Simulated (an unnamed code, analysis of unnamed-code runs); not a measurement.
## Ge3N4 (P6_3/m), nudged elastic band: Mg_i hop between interstitial places (q = 0)

Aim: the barrier of one jump in Ge3N4 (P6_3/m) at charge 0: Mg_i hop between interstitial places. The model is a cell of 56 host atoms with 1 Mg put in; Mg is the atom that moves.

Method: plane-wave PAW DFT, PBEsol; nudged elastic band between two relaxed defect structures, in the unnamed code.

### Step 1. The structure

The cell holds 57 atoms: 24 Ge, 32 N and 1 Mg. Cell: a = 8.056 Å, b = 8.056 Å, c = 12.339 Å, α = 90.0°, β = 90.0°, γ = 120.0°. It derives from Ge3N4 (space group P6_3/m). Nearest the centre at fractional (0.000, 1.000, 0.625): Mg57 at 0.73 Å, N40 at 2.68 Å, N42 at 2.68 Å, N41 at 2.68 Å, N37 at 2.68 Å, N38 at 2.68 Å, N39 at 2.68 Å, Ge33 at 2.95 Å.

Coordinates:

```xyz
57
Lattice="8.0563 0.0000 0.0000 -4.0281 6.9770 0.0000 0.0000 0.0000 12.3387" Properties=species:S:1:pos:R:3 pbc="T T T"
Ge    5.7361    1.6549    2.3135
Ge    1.4349    5.7951    0.7712
Ge    0.2731    2.8368    0.7712
Ge    3.7550    4.1402    2.3135
Ge    2.5933    1.1819    2.3135
Ge   -1.7080    5.3221    0.7712
N     4.0281    2.3257    2.3135
N     0.0000    4.6513    0.7712
N     1.4703    6.7973    2.3135
N     2.9048    4.6719    0.7712
N     6.6217    2.1253    0.7712
N    -2.5936    4.8516    2.3135
N     2.5579    0.1797    0.7712
N     1.1233    2.3050    2.3135
Ge    5.7361    1.6549    5.3982
Ge    1.4349    5.7951    3.8559
Ge    0.2731    2.8368    3.8559
Ge    3.7550    4.1402    5.3982
Ge    2.5933    1.1819    5.3982
Ge   -1.7080    5.3221    3.8559
N     4.0281    2.3257    5.3982
N     0.0000    4.6513    3.8559
N     1.4703    6.7973    5.3982
N     2.9048    4.6719    3.8559
N     6.6217    2.1253    3.8559
N    -2.5936    4.8516    5.3982
N     2.5579    0.1797    3.8559
N     1.1233    2.3050    5.3982
Ge    5.7361    1.6549    8.4829
Ge    1.4349    5.7951    6.9405
Ge    0.2731    2.8368    6.9405
Ge    3.7550    4.1402    8.4829
Ge    2.5933    1.1819    8.4829
Ge   -1.7080    5.3221    6.9405
N     4.0281    2.3257    8.4829
N     0.0000    4.6513    6.9405
N     1.4703    6.7973    8.4829
N     2.9048    4.6719    6.9405
N     6.6217    2.1253    6.9405
N    -2.5936    4.8516    8.4829
N     2.5579    0.1797    6.9405
N     1.1233    2.3050    8.4829
Ge    5.7361    1.6549   11.5676
Ge    1.4349    5.7951   10.0252
Ge    0.2731    2.8368   10.0252
Ge    3.7550    4.1402   11.5676
Ge    2.5933    1.1819   11.5676
Ge   -1.7080    5.3221   10.0252
N     4.0281    2.3257   11.5676
N     0.0000    4.6513   10.0252
N     1.4703    6.7973   11.5676
N     2.9048    4.6719   10.0252
N     6.6217    2.1253   10.0252
N    -2.5936    4.8516   11.5676
N     2.5579    0.1797   10.0252
N     1.1233    2.3050   11.5676
Mg    7.7402    0.4639    8.1771
```

The cell's shortest repeat is 8.1 Å.

### Step 2. Relaxation of the start point, charge 0

A barrier is counted from a minimum, so both ends are relaxed first. Small random displacements break the symmetry of the ideal sites, so that the defect can distort if it gains by it.

q0.start/input.yaml

```yaml
crystal:
  lattice:
    - [8.05628999, -3.0e-08, 0.0]
    - [-4.02814497, 6.97695181, 0.0]
    - [0.0, 0.0, 12.33873077]
  atoms:
    - { symbol: Ge, position: [0.83060314, 0.23719522, 0.1875] }
    - { symbol: Ge, position: [0.59340793, 0.83060314, 0.0625] }
    - { symbol: Ge, position: [0.23719522, 0.40659207, 0.0625] }
    - { symbol: Ge, position: [0.76280478, 0.59340793, 0.1875] }
    - { symbol: Ge, position: [0.40659207, 0.16939686, 0.1875] }
    - { symbol: Ge, position: [0.16939686, 0.76280478, 0.0625] }
    - { symbol: "N", position: [0.66666667, 0.33333333, 0.1875] }
    - { symbol: "N", position: [0.33333333, 0.66666667, 0.0625] }
    - { symbol: "N", position: [0.66962347, 0.97424692, 0.1875] }
    - { symbol: "N", position: [0.69537655, 0.66962347, 0.0625] }
    - { symbol: "N", position: [0.97424692, 0.30462345, 0.0625] }
    - { symbol: "N", position: [0.02575308, 0.69537655, 0.1875] }
    - { symbol: "N", position: [0.33037653, 0.02575308, 0.0625] }
    - { symbol: "N", position: [0.30462345, 0.33037653, 0.1875] }
    - { symbol: Ge, position: [0.83060314, 0.23719522, 0.4375] }
    - { symbol: Ge, position: [0.59340793, 0.83060314, 0.3125] }
    - { symbol: Ge, position: [0.23719522, 0.40659207, 0.3125] }
    - { symbol: Ge, position: [0.76280478, 0.59340793, 0.4375] }
    - { symbol: Ge, position: [0.40659207, 0.16939686, 0.4375] }
    - { symbol: Ge, position: [0.16939686, 0.76280478, 0.3125] }
    - { symbol: "N", position: [0.66666667, 0.33333333, 0.4375] }
    - { symbol: "N", position: [0.33333333, 0.66666667, 0.3125] }
    - { symbol: "N", position: [0.66962347, 0.97424692, 0.4375] }
    - { symbol: "N", position: [0.69537655, 0.66962347, 0.3125] }
    - { symbol: "N", position: [0.97424692, 0.30462345, 0.3125] }
    - { symbol: "N", position: [0.02575308, 0.69537655, 0.4375] }
    - { symbol: "N", position: [0.33037653, 0.02575308, 0.3125] }
    - { symbol: "N", position: [0.30462345, 0.33037653, 0.4375] }
    - { symbol: Ge, position: [0.83060314, 0.23719522, 0.6875] }
    - { symbol: Ge, position: [0.59340793, 0.83060314, 0.5625] }
    - { symbol: Ge, position: [0.23719522, 0.40659207, 0.5625] }
    - { symbol: Ge, position: [0.76280478, 0.59340793, 0.6875] }
    - { symbol: Ge, position: [0.40659207, 0.16939686, 0.6875] }
    - { symbol: Ge, position: [0.16939686, 0.76280478, 0.5625] }
    - { symbol: "N", position: [0.66666667, 0.33333333, 0.6875] }
    - { symbol: "N", position: [0.33333333, 0.66666667, 0.5625] }
    - { symbol: "N", position: [0.66962347, 0.97424692, 0.6875] }
    - { symbol: "N", position: [0.69537655, 0.66962347, 0.5625] }
    - { symbol: "N", position: [0.97424692, 0.30462345, 0.5625] }
    - { symbol: "N", position: [0.02575308, 0.69537655, 0.6875] }
    - { symbol: "N", position: [0.33037653, 0.02575308, 0.5625] }
    - { symbol: "N", position: [0.30462345, 0.33037653, 0.6875] }
    - { symbol: Ge, position: [0.83060314, 0.23719522, 0.9375] }
    - { symbol: Ge, position: [0.59340793, 0.83060314, 0.8125] }
    - { symbol: Ge, position: [0.23719522, 0.40659207, 0.8125] }
    - { symbol: Ge, position: [0.76280478, 0.59340793, 0.9375] }
    - { symbol: Ge, position: [0.40659207, 0.16939686, 0.9375] }
    - { symbol: Ge, position: [0.16939686, 0.76280478, 0.8125] }
    - { symbol: "N", position: [0.66666667, 0.33333333, 0.9375] }
    - { symbol: "N", position: [0.33333333, 0.66666667, 0.8125] }
    - { symbol: "N", position: [0.66962347, 0.97424692, 0.9375] }
    - { symbol: "N", position: [0.69537655, 0.66962347, 0.8125] }
    - { symbol: "N", position: [0.97424692, 0.30462345, 0.8125] }
    - { symbol: "N", position: [0.02575308, 0.69537655, 0.9375] }
    - { symbol: "N", position: [0.33037653, 0.02575308, 0.8125] }
    - { symbol: "N", position: [0.30462345, 0.33037653, 0.9375] }
    - { symbol: Mg, position: [0.994014, 0.066496, 0.662718] }
basis:
  ecutwfc: 420
  xc_grid: 2
hamiltonian:
  xc: pbesol
kpoints:
  mp_grid: { grid: [1, 1, 1], shift: [0.25, 0.25, 0.25] }
scf:
  occupations: { method: fixed }
  max_iter: 150
output:
  forces: true
relax:
  f_tol: 0.02
  max_steps: 70
  random_displacement: { amplitude: 0.03, seed: 7601 }
```

The run is started by

```sh
dft run input.yaml --threads 4 --pin off --max-ram 14131MiB --backend cpu --events-out ev --progress --plain --runs-dir out
```

Numbers of over 12 decimals in the logs are rounded to 6 here.

The program printed:

```text
[... repeated set-up lines and file paths are left out, and long positions are rounded to six places ...]
The last accepted step is kept in <dir> (removed where the run ends without a failure and the disk answers)
Engine: dft, aarch64-unknown-linux-gnu
Pseudopotentials: kind: paw
Pseudopotential: Ge, paw, valence charge 14, recommended cutoff 420 eV (normal), Ge.paw
Pseudopotential: N, paw, valence charge 5, recommended cutoff 420 eV (normal), N.paw
Pseudopotential: Mg, paw, valence charge 10, recommended cutoff 420 eV (normal), Mg.paw
Functional definition: PBEsol
  exchange = pbesol_x
  correlation = pbesol_c
Crystal: 57 atoms, lattice volume = 693.540 Å³
Basis set: ecut = 420 eV, 13655 PW (Γ), exchange–correlation on 108×108×180 points (8 copies of the dense FFT grid, shifted against one another)
Bands: 310, of which v1, the nominal top of the filled ones, is band 253 counted from 1 (252 counted from 0)
Symmetry: 1 space group operations
k-points: 1
Non-local potential: Ge, projectors of the file, l = 0: 2, l = 1: 2, l = 2: 3, l = 3: 1
Non-local potential: N, projectors of the file, l = 0: 2, l = 1: 2, l = 2: 1
Non-local potential: Mg, projectors of the file, l = 0: 3, l = 1: 2, l = 2: 1
PAW form: soft (Blöchl's): semilocal exchange-correlation on the pseudo side does not see the compensation charge
PAW frozen core: Ge, regenerated for the run's functional, and the local potential with it (the file was generated under x = pbe(κ = 0.804, μ = 0.219515), c = pbe(β = 0.066725))
PAW frozen core: N, regenerated for the run's functional, and the local potential with it (the file was generated under x = pbe(κ = 0.804, μ = 0.219515), c = pbe(β = 0.066725))
PAW frozen core: Mg, regenerated for the run's functional, and the local potential with it (the file was generated under x = pbe(κ = 0.804, μ = 0.219515), c = pbe(β = 0.066725))
PAW one-centre angular grid: Ge, 590 points (default); XC on 64 Gauss nodes
PAW one-centre angular grid: N, 110 points (default); XC on 64 Gauss nodes
PAW one-centre angular grid: Mg, 110 points (default); XC on 64 Gauss nodes
Initial density: superposition of atomic densities (neutral atoms: chi_scale 0, normalization atom), corrected by the library's trained network
Initial wavefunctions: pseudopotential atomic-orbital guess
Functional: x = pbesol(κ = 0.804, μ = 0.123457), c = pbesol(β = 0.046)
SCF iter   1: F=—  HF=-116112.142920 eV  |F-HF|=—  |Δ(HF+E_count)|=         —  Δρ=1.45e-2  dr2=4.13e0  ethr=1.77e-3  ⟨swp⟩=4.0  Hψ=1062  notcnv=0  defer=51
preconditioner: auto → Resta (q_TF=auto, 2.589 Å⁻¹)  ε∞=3.2  [insulator: Δε(μ)=0.836 eV  Ē_g=21.159 eV  n_scr=196 (ndim 8)  ℏωp=31.5 eV  f_vac=0.058  ε∞_Penn≈3.2]
SCF iter   2: F=—  HF=-116111.266547 eV  |F-HF|=—  |Δ(HF+E_count)|=   8.76e-1  Δρ=5.03e-3  dr2=2.45e-1  ethr=8.16e-4  ⟨swp⟩=3.0  Hψ=375  notcnv=0  defer=54
SCF iter   3: F=—  HF=-116111.213354 eV  |F-HF|=—  |Δ(HF+E_count)|=   5.32e-2  Δρ=2.25e-3  dr2=4.30e-2  ethr=4.84e-5  ⟨swp⟩=3.0  Hψ=417  notcnv=0  defer=55
SCF iter   4: F=—  HF=-116111.205827 eV  |F-HF|=—  |Δ(HF+E_count)|=   7.53e-3  Δρ=1.07e-3  dr2=1.52e-2  ethr=8.49e-6  ⟨swp⟩=3.0  Hψ=519  notcnv=0  defer=55
SCF iter   5: F=—  HF=-116111.204496 eV  |F-HF|=—  |Δ(HF+E_count)|=   1.33e-3  Δρ=5.14e-4  dr2=4.87e-3  ethr=3.00e-6  ⟨swp⟩=2.0  Hψ=354  notcnv=0  defer=55
SCF iter   6: F=—  HF=-116111.204261 eV  |F-HF|=—  |Δ(HF+E_count)|=   2.35e-4  Δρ=1.62e-4  dr2=2.73e-4  ethr=9.63e-7  ⟨swp⟩=2.0  Hψ=312  notcnv=0  defer=53
SCF iter   7: F=—  HF=-116111.204305 eV  |F-HF|=—  |Δ(HF+E_count)|=   4.40e-5  Δρ=6.71e-5  dr2=4.09e-5  ethr=5.39e-8  ⟨swp⟩=2.0  Hψ=359  notcnv=0  defer=54
SCF iter   8: F=-116111.204319 eV  HF=-116111.204317 eV  |F-HF|=2.31e-6  |Δ(HF+E_count)|=   1.17e-5  Δρ=2.48e-5  dr2=6.24e-6  ethr=1.98e-9  ⟨swp⟩=5.0  Hψ=901  notcnv=0
SCF 1 converged in 8 iterations: F = -116111.204319 eV  dr2 = 6.24e-6
  greatest PAW one-centre occupation: 1.000 electrons in one spin orbital (limit 2), on the Mg atom at site 56 (counted from 0), in its partial waves of l = 0
relax step   1: F+E_penalty+E_count = -116111.20431934 eV  Δ(F+E_penalty+E_count) = +0.000e0 eV  max|allowed force component| = 3.511e0 eV/Å  Δτ_max = 0.0000 Å  (8 SCF iters, dr2 threshold 1.00e-5 eV, accepted)
[... the SCF cycles and remarks between the steps are left out from here to the last step ...]
relax step   2: F+E_penalty+E_count = -116112.38112148 eV  Δ(F+E_penalty+E_count) = -1.177e0 eV  max|allowed force component| = 1.609e0 eV/Å  Δτ_max = 0.1900 Å  (6 SCF iters, dr2 threshold 1.00e-4 eV, accepted)
relax step   3: F+E_penalty+E_count = -116113.04242028 eV  Δ(F+E_penalty+E_count) = -6.613e-1 eV  max|allowed force component| = 9.548e-1 eV/Å  Δτ_max = 0.2000 Å  (6 SCF iters, dr2 threshold 1.00e-4 eV, accepted)
relax step   4: F+E_penalty+E_count = -116113.41668065 eV  Δ(F+E_penalty+E_count) = -3.743e-1 eV  max|allowed force component| = 1.191e0 eV/Å  Δτ_max = 0.1942 Å  (6 SCF iters, dr2 threshold 1.00e-4 eV, accepted)
relax step   5: F+E_penalty+E_count = -116113.71795228 eV  Δ(F+E_penalty+E_count) = -3.013e-1 eV  max|allowed force component| = 7.862e-1 eV/Å  Δτ_max = 0.1923 Å  (6 SCF iters, dr2 threshold 1.00e-4 eV, accepted)
relax step   6: F+E_penalty+E_count = -116113.93067194 eV  Δ(F+E_penalty+E_count) = -2.127e-1 eV  max|allowed force component| = 1.022e0 eV/Å  Δτ_max = 0.1168 Å  (6 SCF iters, dr2 threshold 1.00e-4 eV, accepted)
relax step   7: F+E_penalty+E_count = -116114.10732413 eV  Δ(F+E_penalty+E_count) = -1.767e-1 eV  max|allowed force component| = 6.360e-1 eV/Å  Δτ_max = 0.1521 Å  (6 SCF iters, dr2 threshold 1.00e-4 eV, accepted)
relax step   8: F+E_penalty+E_count = -116114.22454543 eV  Δ(F+E_penalty+E_count) = -1.172e-1 eV  max|allowed force component| = 3.917e-1 eV/Å  Δτ_max = 0.2000 Å  (6 SCF iters, dr2 threshold 1.00e-4 eV, accepted)
relax step   9: F+E_penalty+E_count = -116114.25028152 eV  Δ(F+E_penalty+E_count) = -2.574e-2 eV  max|allowed force component| = 5.982e-1 eV/Å  Δτ_max = 0.0475 Å  (5 SCF iters, dr2 threshold 5.82e-5 eV, accepted)
relax step  10: F+E_penalty+E_count = -116114.27986990 eV  Δ(F+E_penalty+E_count) = -2.959e-2 eV  max|allowed force component| = 1.377e-1 eV/Å  Δτ_max = 0.0198 Å  (5 SCF iters, dr2 threshold 1.00e-4 eV, accepted)
relax step  11: F+E_penalty+E_count = -116114.28793495 eV  Δ(F+E_penalty+E_count) = -8.065e-3 eV  max|allowed force component| = 1.068e-1 eV/Å  Δτ_max = 0.0323 Å  (6 SCF iters, dr2 threshold 1.19e-6 eV, accepted)
relax step  12: F+E_penalty+E_count = -116114.27915219 eV  Δ(F+E_penalty+E_count) = +8.783e-3 eV  max|allowed force component| = 4.269e-1 eV/Å  Δτ_max = 0.1117 Å  (8 SCF iters, dr2 threshold 7.13e-7 eV, rejected (line search))
relax step  13: F+E_penalty+E_count = -116114.29733636 eV  Δ(F+E_penalty+E_count) = -9.401e-3 eV  max|allowed force component| = 6.097e-2 eV/Å  Δτ_max = 0.0544 Å  (8 SCF iters, accepted)
relax step  14: F+E_penalty+E_count = -116114.30221055 eV  Δ(F+E_penalty+E_count) = -4.874e-3 eV  max|allowed force component| = 9.047e-2 eV/Å  Δτ_max = 0.0697 Å  (7 SCF iters, dr2 threshold 1.21e-6 eV, accepted)
relax step  15: F+E_penalty+E_count = -116114.30236020 eV  Δ(F+E_penalty+E_count) = -1.497e-4 eV  max|allowed force component| = 1.030e-1 eV/Å  Δτ_max = 0.0342 Å  (6 SCF iters, dr2 threshold 2.67e-6 eV, accepted)
relax step  16: F+E_penalty+E_count = -116114.30525147 eV  Δ(F+E_penalty+E_count) = -2.891e-3 eV  max|allowed force component| = 4.987e-2 eV/Å  Δτ_max = 0.0138 Å  (4 SCF iters, dr2 threshold 1.06e-5 eV, accepted)
relax step  17: F+E_penalty+E_count = -116114.30525591 eV  Δ(F+E_penalty+E_count) = -4.443e-6 eV  max|allowed force component| = 5.044e-2 eV/Å  Δτ_max = 0.0001 Å  (4 SCF iters, dr2 threshold 5.83e-7 eV, accepted)
relax step  18: F+E_penalty+E_count = -116114.30444675 eV  Δ(F+E_penalty+E_count) = +8.092e-4 eV  max|allowed force component| = 1.236e-1 eV/Å  Δτ_max = 0.0182 Å  (6 SCF iters, dr2 threshold 5.97e-7 eV, rejected (line search))
relax step  19: F+E_penalty+E_count = -116114.30448861 eV  Δ(F+E_penalty+E_count) = +7.673e-4 eV  max|allowed force component| = 8.409e-2 eV/Å  Δτ_max = 0.0089 Å  (7 SCF iters, rejected (line search))
SCF iter   1: F=—  HF=-116114.306270 eV  |F-HF|=—  |Δ(HF+E_count)|=         —  Δρ=7.11e-4  dr2=2.14e-3  ethr=3.42e-6  ⟨swp⟩=3.0  Hψ=547  notcnv=0  defer=55
SCF iter   2: F=—  HF=-116114.305794 eV  |F-HF|=—  |Δ(HF+E_count)|=   4.76e-4  Δρ=3.41e-4  dr2=4.34e-4  ethr=4.24e-7  ⟨swp⟩=2.0  Hψ=470  notcnv=0  defer=55
SCF iter   3: F=—  HF=-116114.305731 eV  |F-HF|=—  |Δ(HF+E_count)|=   6.29e-5  Δρ=1.40e-4  dr2=1.08e-4  ethr=8.57e-8  ⟨swp⟩=2.0  Hψ=514  notcnv=0  defer=48
SCF iter   4: F=—  HF=-116114.305715 eV  |F-HF|=—  |Δ(HF+E_count)|=   1.57e-5  Δρ=2.92e-5  dr2=5.32e-6  ethr=2.13e-8  ⟨swp⟩=2.0  Hψ=513  notcnv=0  defer=48
SCF iter   5: F=—  HF=-116114.305992 eV  |F-HF|=—  |Δ(HF+E_count)|=   2.77e-4  Δρ=1.52e-5  dr2=1.99e-6  ethr=1.05e-9  ⟨swp⟩=2.0  Hψ=514  notcnv=0  defer=48
SCF iter   6: F=-116114.305992 eV  HF=-116114.305992 eV  |F-HF|=4.16e-8  |Δ(HF+E_count)|=   3.20e-7  Δρ=3.75e-6  dr2=9.10e-8  ethr=1.98e-11  ⟨swp⟩=3.0  Hψ=1229  notcnv=0
SCF 20 converged in 6 iterations: F = -116114.305992 eV  dr2 = 9.10e-8
relax step  20: F+E_penalty+E_count = -116114.30599215 eV  Δ(F+E_penalty+E_count) = -7.362e-4 eV  max|allowed force component| = 1.827e-2 eV/Å  Δτ_max = 0.0044 Å  (6 SCF iters, accepted)
SCF converged after 6 iterations
Free energy (F): -116114.305992 eV
Harris-Foulkes:  -116114.305992 eV  (|F-HF|=4.16e-8)
Internal energy: -116114.305992 eV  (E = F + TS)
E sigma→0 (E₀):  -116114.305992 eV
Fermi energy:    9.903392 eV
--- Per-component energies (eV) ---
  E_band       = -3421.600568
  E_kinetic    = 6966.032551
  E_local      = -67060.046811  (includes V_loc(G=0)·N_el)
  E_nonlocal   = 11769.359688
  E_hartree    = 28631.882136
  E_xc         = -3723.135297
  E_vxc        = -4015.761646  (∫ρ·V_xc dr)
  E_paw        = -51814.027438  (= ΣΔE_a)
  E_vpaw       = -8344.948161  (= ΣTr[D̂ρ^β])
  E_aug_tail   = 0.009385  (compensation charges beyond the density's cutoff)
  E_ewald      = -40907.368700
  E_core_change = 22.988494  (= ΣΔE_core)
  E_smearing   = -0.000000  (= −TS)
  E_closure    = -0.000000  (closes the sum)
  Σ components = -116114.305992   (vs F -116114.305992, Δ=0.00e0)
--- Forces (eV/Å), atoms counted from 1 ---
  atom   1  Ge    -0.00179604    -0.00048032     0.00084017
  atom   2  Ge     0.00144501    -0.00026861     0.00070032
  [... 29 atoms left out ...]
  atom  32  Ge    -0.00074875    -0.00751756    -0.00156588
  atom  33  Ge    -0.00035691     0.00809355     0.00169170
  atom  34  Ge    -0.00155768     0.00192097    -0.00005713
  [... 2 atoms left out ...]
  atom  37  N     -0.00654049    -0.00628618     0.00111181
  atom  38  N     -0.00384234    -0.00515593     0.00037355
  atom  39  N      0.00707828    -0.00056874    -0.00096277
  atom  40  N      0.00086850    -0.00181904    -0.00031510
  atom  41  N      0.00034074    -0.00255966    -0.00373189
  atom  42  N      0.00614799    -0.00011713     0.00157468
  [... 14 atoms left out ...]
  atom  57  Mg    -0.00227563     0.01826868    -0.00616436
  max |Σ_I F_I| component: 1.51e-5 eV/Å
--- Relaxed structure (20 steps of the walk, 17 accepted, 0 SCFs on fresh bases) ---
  F+E_penalty+E_count = -116114.30599215 eV   max|allowed force component| = 1.827e-2 eV/Å
  atoms:
    - { symbol: Ge, position: [0.831256, 0.234689, 0.186884] }
    - { symbol: Ge, position: [0.592512, 0.827742, 0.061563] }
    [... 29 atoms left out ...]
    - { symbol: Ge, position: [0.830941, 0.724520, 0.687160] }
    - { symbol: Ge, position: [0.426343, 0.172545, 0.686878] }
    - { symbol: Ge, position: [0.170727, 0.756542, 0.560023] }
    [... 2 atoms left out ...]
    - { symbol: N, position: [0.673849, 0.981727, 0.686912] }
    - { symbol: N, position: [0.674967, 0.659160, 0.559420] }
    - { symbol: N, position: [0.981132, 0.293642, 0.565478] }
    - { symbol: N, position: [0.021654, 0.640586, 0.686807] }
    - { symbol: N, position: [0.325724, 0.020301, 0.563845] }
    - { symbol: N, position: [0.278182, 0.299788, 0.686871] }
    [... 14 atoms left out ...]
    - { symbol: Mg, position: [0.977886, 0.083935, 0.687328] }
```

Run time: 2.6 min. Hardware: 4 threads of Arm Neoverse V2, shared host; peak memory 1.3 GiB.

[end of part 1 of 4]

[Logs are printed without paths, hosts, clocks, repeated set-up lines and the standing remarks that a program may print on its own settings, such as how far it seeks lower states.]

[Hosts, paths, dates, database ids (printed as entryN), source tags and the programs' standing remarks are cut or masked in the printed files.]
